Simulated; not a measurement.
**Scripting the levels of H_F in LiTaF6**

Aim: charge states, host run and transition levels of H_F in LiTaF6 from one script on the program's Python interface. The model is a cell of 64 host atoms with 1 F taken out and 1 H put in.

Method: plane-wave PAW DFT, PBEsol; Python script: charge states of a defect supercell, host, and levels with image-charge correction and alignment.

### Step 1. The starting structure

The cell holds 64 atoms: 8 Li, 8 Ta, 47 F and 1 H. Its edges and angles: a = 11.134 Å, b = 11.134 Å, c = 11.134 Å, α = 60.0°, β = 60.0°, γ = 60.0°. It derives from LiTaF6 (space group R-3). Nearest the centre at fractional (0.377, 0.570, 0.675): H31 at 0.55 Å, Ta58 at 2.01 Å, Li25 at 2.09 Å, F13 at 2.48 Å, F46 at 2.49 Å, F27 at 2.63 Å, F32 at 2.63 Å, F19 at 3.03 Å.

Coordinates:

```xyz
64
Lattice="5.5634 3.2120 9.0934 -5.5634 3.2120 9.0934 0.0000 -6.4240 9.0934" Properties=species:S:1:pos:R:3 pbc="T T T"
Li    0.0000    0.0000    6.8200
Ta    0.0000    0.0000    0.0000
F     1.4170   -0.8578    7.9924
F    -1.4514   -0.7983    7.9924
F     0.0343    1.6561    7.9924
F    -1.4170    0.8578    5.6477
F     1.4514    0.7983    5.6477
F    -0.0343   -1.6561    5.6477
Li    0.0000   -3.2120   11.3667
Ta    0.0000   -3.2120    4.5467
F     1.4170   -4.0698   12.5391
F    -1.4514   -4.0103   12.5391
F     0.0343   -1.5559   12.5391
F    -1.4170   -2.3542   10.1944
F     1.4514   -2.4137   10.1944
F    -0.0343   -4.8681   10.1944
Li   -2.7817    1.6060   11.3667
Ta   -2.7817    1.6060    4.5467
F    -1.3646    0.7482   12.5391
F    -4.2331    0.8077   12.5391
F    -2.7474    3.2621   12.5391
F    -4.1987    2.4638   10.1944
F    -1.3303    2.4043   10.1944
F    -2.8160   -0.0501   10.1944
Li   -2.7817   -1.6060   15.9134
Ta   -2.7817   -1.6060    9.0934
F    -1.3646   -2.4638   17.0858
F    -4.2331   -2.4043   17.0858
F    -2.7474    0.0501   17.0858
F    -4.1987   -0.7482   14.7411
H    -1.3303   -0.8077   14.7411
F    -2.8160   -3.2621   14.7411
Li    2.7817    1.6060   11.3667
Ta    2.7817    1.6060    4.5467
F     4.1987    0.7482   12.5391
F     1.3303    0.8077   12.5391
F     2.8160    3.2621   12.5391
F     1.3646    2.4638   10.1944
F     4.2331    2.4043   10.1944
F     2.7474   -0.0501   10.1944
Li    2.7817   -1.6060   15.9134
Ta    2.7817   -1.6060    9.0934
F     4.1987   -2.4638   17.0858
F     1.3303   -2.4043   17.0858
F     2.8160    0.0501   17.0858
F     1.3646   -0.7482   14.7411
F     4.2331   -0.8077   14.7411
F     2.7474   -3.2621   14.7411
Li    0.0000    3.2120   15.9134
Ta    0.0000    3.2120    9.0934
F     1.4170    2.3542   17.0858
F    -1.4514    2.4137   17.0858
F     0.0343    4.8681   17.0858
F    -1.4170    4.0698   14.7411
F     1.4514    4.0103   14.7411
F    -0.0343    1.5559   14.7411
Li    0.0000    0.0000   20.4601
Ta    0.0000    0.0000   13.6401
F     1.4170   -0.8578   21.6325
F    -1.4514   -0.7983   21.6325
F     0.0343    1.6561   21.6325
F    -1.4170    0.8578   19.2878
F     1.4514    0.7983   19.2878
F    -0.0343   -1.6561   19.2878
```

Screening for the image-charge correction: ε∞ = 2.05, ε0 = 6.02, from a response run on this crystal (DFPT, PBEsol) at that run's own cell.

The cell's shortest repeat is 11.1 Å.

### Step 2. The script

The script is meant to run each charge state in one cell with one kind of occupations, so that the energies compare, and then the host's unit cell on the matching mesh, with a search for its band edges. The last call forms corrections, levels and formation energies from the saved runs.

The input, run.py:

```python
import dft as az
from dft.input_file.blocks import ChemicalPotentialInput, HostRunInput, PlaceLevelsInput

# H_F in LiTaF6
STATES = [(-1, 1), (0, None), (1, 1)]  # charge, total moment
EPSILON, STATIC = 2.05, 6.02

host = (
    az.Lattice.of((2.78168827, 1.60600849, 4.54669974), (-2.78168827, 1.60600849, 4.54669974), (0.0, -3.21201693, 4.54669976))
    .atom("Li", (0.5, 0.5, 0.5))
    .atom("Ta", (0.0, 0.0, 0.0))
    .atom("F", (0.75164152, 0.24222291, 0.76398235))
    .atom("F", (0.24222291, 0.76398235, 0.75164152))
    .atom("F", (0.76398235, 0.75164152, 0.24222291))
    .atom("F", (0.24835848, 0.75777709, 0.23601765))
    .atom("F", (0.75777709, 0.23601765, 0.24835848))
    .atom("F", (0.23601765, 0.24835848, 0.75777709))
)
defect = (
    host.supercell(2, 2, 2)
    .substitution("H", at=(0.75777709, 0.23601765, 0.24835848), cell=(0, 1, 1))
)


def settings(calculation):
    return calculation.functional("pbesol").basis(420, xc_grid=2, grid_basis="typed")


runs = []
for charge, moment in STATES:
    name = f"q{charge:+d}_m{moment}.run"
    state = settings(defect.calculation()).kpoints(1, 1, 1, shift=(0.25, 0.25, 0.25)).occupations("fermi_dirac", width=0.01)
    state = state.charge(charge).scf(max_iterations=60)
    if moment is not None:
        state = state.spin("collinear", total=moment, lock="hard")
    state = state.charged_corrections(epsilon=EPSILON, static_epsilon=STATIC, defect_position=(0.377305, 0.569513, 0.675165)).forces()
    state = state.relax(force_tolerance=0.02, max_steps=80, displacement_amplitude=0.05, displacement_seed=259)
    try:
        outcome = state.band_table().checkpoint(write=name).run(threads=4, pin="off", max_ram="7360MiB")
    except (az.NonConvergedError, az.RefusalError) as failure:
        print(f"{name}: {type(failure).__name__}: {str(failure)[:300]}")
        continue
    report = outcome.report
    runs.append(name)
    print(f"{name}: F = {report['free_energy_ev']:.4f} eV, moment {report['magnetization_mub']:.3f}, {report['n_iterations']} iterations in the last SCF")

bulk = settings(host.calculation()).kpoints(2, 2, 2, shift=(0.25, 0.25, 0.25), path=["VBM", "CBM"], intervals=1).occupations("fixed").scf(self_checks="high").forces()
bulk = bulk.relax(force_tolerance=0.02)
outcome = bulk.basis(precision="f64").checkpoint(write="host.run").run(threads=4, pin="off", max_ram="7360MiB")
print(f"bulk: F = {outcome.report['free_energy_ev']:.4f} eV, band edges {outcome.report['band_edges_ev']}")

potentials = {
    "F": ChemicalPotentialInput(energy=-797.64292, dataset="<sha256 of the dataset>"),  # F2 molecule
    "H": ChemicalPotentialInput(energy=-15.60929, dataset="<sha256 of the dataset>"),  # H2 molecule
}
levels = az.place_levels(PlaceLevelsInput(host=HostRunInput(run="host.run"), states=runs, chemical_potentials=potentials))
for level in levels.record.defects[0].levels:
    print(f"({level.upper_charge:+d}/{level.lower_charge:+d}) at {level.above_valence_ev:.3f} eV above the valence edge")
print(levels)
```

Started as:

```
> python run.py
```

Numbers of over 12 decimals in the logs are rounded to 6 here.

The program printed:

```text
[... repeated set-up lines and file paths are left out, and long positions are rounded to six places ...]
q-1_m1.run: F = -117778.8374 eV, moment 1.000, 17 iterations in the last SCF
q+0_mNone.run: F = -117784.1213 eV, moment 0.000, 7 iterations in the last SCF
q+1_m1.run: F = -117785.4454 eV, moment 1.000, 6 iterations in the last SCF
bulk: F = -14821.3772 eV, band edges [-0.978527, 5.400674]
(+1/+0) at 2.073 eV above the valence edge
(+0/-1) at 6.346 eV above the valence edge
(+1/0) 2.073 eV above the valence edge, 4.273 eV under the conduction edge
(0/-1) 6.346 eV above the valence edge (+6.497 eV without the band-filling correction), 0.000 eV under the conduction edge
formation energy of charge +1: +2.790 eV with the Fermi level at the valence edge
formation energy of charge 0: +4.863 eV with the Fermi level at the valence edge
formation energy of charge -1: +11.209 eV with the Fermi level at the valence edge
  edges by pbesol, gap 6.346 eV; the host is sampled to repeats of 11.13 Å
  the defect's cells are sampled to repeats of 11.13 Å, like sampling
  charge +1: -117785.2381 eV with its correction of +0.207 eV, at epsilon 6.02, aligned at sites: -0.1411 eV, mean over 23 atomic sites at or beyond 5.56 Å from the host's site at [0.3789, 0.6180, 0.6242] by the defect at [0.3773, 0.5695, 0.6752], with [...]
  charge 0: +0.000 eV for its dipole among its images, +0.006 omitted
  charge -1: -117778.5804 eV with its correction of +0.257 eV, at epsilon 6.02, aligned at sites: +0.0913 eV, mean over 23 atomic sites at or beyond 5.56 Å from the host's site at [0.3789, 0.6180, 0.6242] by the defect at [0.3773, 0.5695, 0.6752], with [...]
  states[0] (q-1_m1.run): levels filled in part (TS 0.017 eV): its energy is of no whole electron's
  of states[2] (q+1_m1.run): how wide its charge is, is not read beside other atoms or cores, and a band state would take no correction. [...]
  of states[0] (q-1_m1.run): how wide its charge is, is not read beside other atoms or cores, and a band state would take no correction. [...]
```

Run time: 33 min. Hardware: 4 threads of Arm Neoverse V1, shared host; peak memory 0.55 GiB; 2.1 h of CPU time.

Formation energy by charge state (elemental references; gap 6.35 eV):

```tsv
charge	at valence top (eV)	at conduction bottom (eV)
+1	2.79	9.14
0	4.86	4.86
−1	11.21	4.86
```

(Fermi level (eV), lowest formation energy (eV)): (0.00, 2.79), (0.58, 3.37), (1.15, 3.94), (1.73, 4.52), (2.31, 4.86), (2.88, 4.86), (3.46, 4.86), (4.04, 4.86), (4.62, 4.86), (5.19, 4.86), (5.77, 4.86), (6.35, 4.86)

The lowest state changes at 2.07 eV (+1/0) and 6.35 eV (0/−1) above the valence top.

### Step 3. Outcome

| Property | Result |
| --- | --- |
| gap of the host | 6.35 eV |
| level (plus 1/0) | 2.07 eV from the valence top |
| level (0/minus 1) | 6.35 eV from the valence top, at or inside a band |

In words: Between neighbouring charges the script places (+1/0) at 2.07 eV above the valence top, in a gap of 6.35 eV. (0/−1) falls at or inside a band, where the carrier may not be bound to the defect. The image-charge corrections reach 0.26 eV. A band-filling term moves a level by 0.15 eV more. The program reports partly filled levels at some charge, so that state isn't a whole bound charge, as the correction assumes. The edges that the host run prints, 6.38 eV apart, are those of its mesh; the gap comes from the search along the path. The program calls the alignment of potentials doubtful for this cell, and part of the corrections rests on it. The output names a band-filling correction: at some charge a carrier sits in a host band. Only the listed charges were run, so further levels can't show. Keep in mind: one k-point off the zone centre stands for the whole zone; PBEsol makes the gap too small and tends to spread out bound carriers; where a gas molecule sets a chemical potential or the host's formation energy, its binding is uncorrected; spin–orbit coupling, which can matter with heavy atoms, is left out.

[Logs are printed without paths, hosts, clocks, repeated set-up lines and the standing remarks that a program may print on its own settings, such as how far it seeks lower states.]

[Hosts, paths, dates, database ids (printed as entryN), source tags and the programs' standing remarks are cut or masked in the printed files.]

[For some hosts the program warned that the k-mesh of the response run may be too coarse for force constants and the static dielectric constant; such warnings are not shown here.]
